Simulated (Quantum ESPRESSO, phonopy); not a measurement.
## HfO2: optical frequency at Gamma without the LO-TO term, mode 7 against V/V0, fitted and tested on a withheld row

System: HfO2, 1 Hf and 2 O in the cell, space group Fm-3m. Cell as run: a = 3.594, b = 3.594, c = 3.594 Å, angles 60.0, 60.0, 60.0°, 3 atoms. From the study “Grüneisen parameters and expansion of HfO2 (Fm-3m)”.

Method: DFT PBE, scalar-relativistic, plane waves, GBRV ultrasoft pseudopotentials (Quantum ESPRESSO 7.5). Settings shared by all rows: cutoff 45 Ry. Imaginary modes appear at V/V0 = 0.97, 0.985, 1, 1.015, 1.03 and 1.05, so too few stable volumes remain for a free-energy fit. The printed pressures lie 0.31 GPa below −dE/dV of the same runs on average, in a series that spans 19 GPa: energy and stress disagree, as they do when the basis is incomplete, so the pressures are not converged. The supercell is small, so only a few wavevectors are exact.

Results; the value marked ? is withheld:

| V/V0 | optical frequency at Gamma without the LO-TO term, mode 7 (cm⁻¹) |
| --- | --- |
| 0.97 | 597.59 |
| 0.985 | 584.01 |
| 1 | ? |
| 1.015 | 558.30 |
| 1.03 | 546.11 |
| 1.05 | 529.97 |

Q: Choose a law, fit it, and give the withheld optical frequency at Gamma without the LO-TO term, mode 7 (V/V0 = 1).

**Law.** A mode with a constant Grüneisen parameter γ obeys ln ω = const − γ ln V, a straight line in u = ln(V/1.015). In symbols, ln ω = c0 + c1 u, with optical frequency at Gamma without the LO-TO term, mode 7 in cm⁻¹.

**Fit.** Least squares on 5 rows: the means are -0.0053556 for u and 6.33266 for ln ω; the sums about the means are Sxx = 0.0041777 and Sxy = -0.00631646. So c1 = Sxy/Sxx = -1.5119 and c0 = 6.33266 − c1 × (-0.0053556) = 6.32456.

| V/V0 | u | ln ω | computed | fit | computed − fit |
| --- | --- | --- | --- | --- | --- |
| 0.97 | -0.045348 | 6.3929 | 597.59 | 597.720 | -0.130 |
| 0.985 | -0.030002 | 6.3699 | 584.01 | 584.011 | -0.001 |
| 1.015 | 0 | 6.3249 | 558.30 | 558.112 | 0.188 |
| 1.03 | 0.01467 | 6.3028 | 546.11 | 545.870 | 0.240 |
| 1.05 | 0.033902 | 6.2728 | 529.97 | 530.226 | -0.256 |

The slope gives γ = −c1 = 1.51: the frequency falls as the cell expands.

**Prediction.** At V/V0 = 1, u = -0.014889, the fit gives ln ω = 6.3471, so the law predicts 570.818 cm⁻¹. The computed value is 570.78 cm⁻¹, 0.038 below the prediction (under 0.1 % of it). The row lies between fitted rows, so this is an interpolation.

Wall times in the study that this comes from, which may hold more runs than are used here (PBE, HfO2, cutoff 45 Ry), on shared hosts:

| program | run | atoms | k-mesh | supercell | hardware | runs | wall time |
| --- | --- | --- | --- | --- | --- | --- | --- |
| Quantum ESPRESSO's pw.x | SCF | 3 | 6×6×6 | – | 4 MPI ranks of Arm Neoverse V1 | 1 | 3.4 s |
| Quantum ESPRESSO's pw.x | cell relaxation | 3 | 8×8×8 | – | 4 MPI ranks of Arm Neoverse V1 | 1 | 26 s |
| Quantum ESPRESSO's pw.x | SCF | 3 | 8×8×8 | – | 4 MPI ranks of Arm Neoverse V1 | 6 | 7 to 8.2 s each |
| Quantum ESPRESSO's ph.x | phonons by linear response | 3 | 8×8×8 | – | 4 MPI ranks of Arm Neoverse V1 | 6 | 1.8 to 1.9 min each |
| Quantum ESPRESSO's pw.x | SCF | 24 in the unit cell | 3×3×3 | 2×2×2 | 2 MPI ranks of Arm Neoverse V1 | 7 | 4.7 to 5.8 min each |

Each time is that of one step. Some steps read the files of earlier runs, which need not all be listed here.

[Hosts, paths, dates, database ids (printed as entryN), source tags and the programs' standing remarks are cut or masked in the printed files.]

[A step with changed settings may run another functional than the one named; its input shows which.]
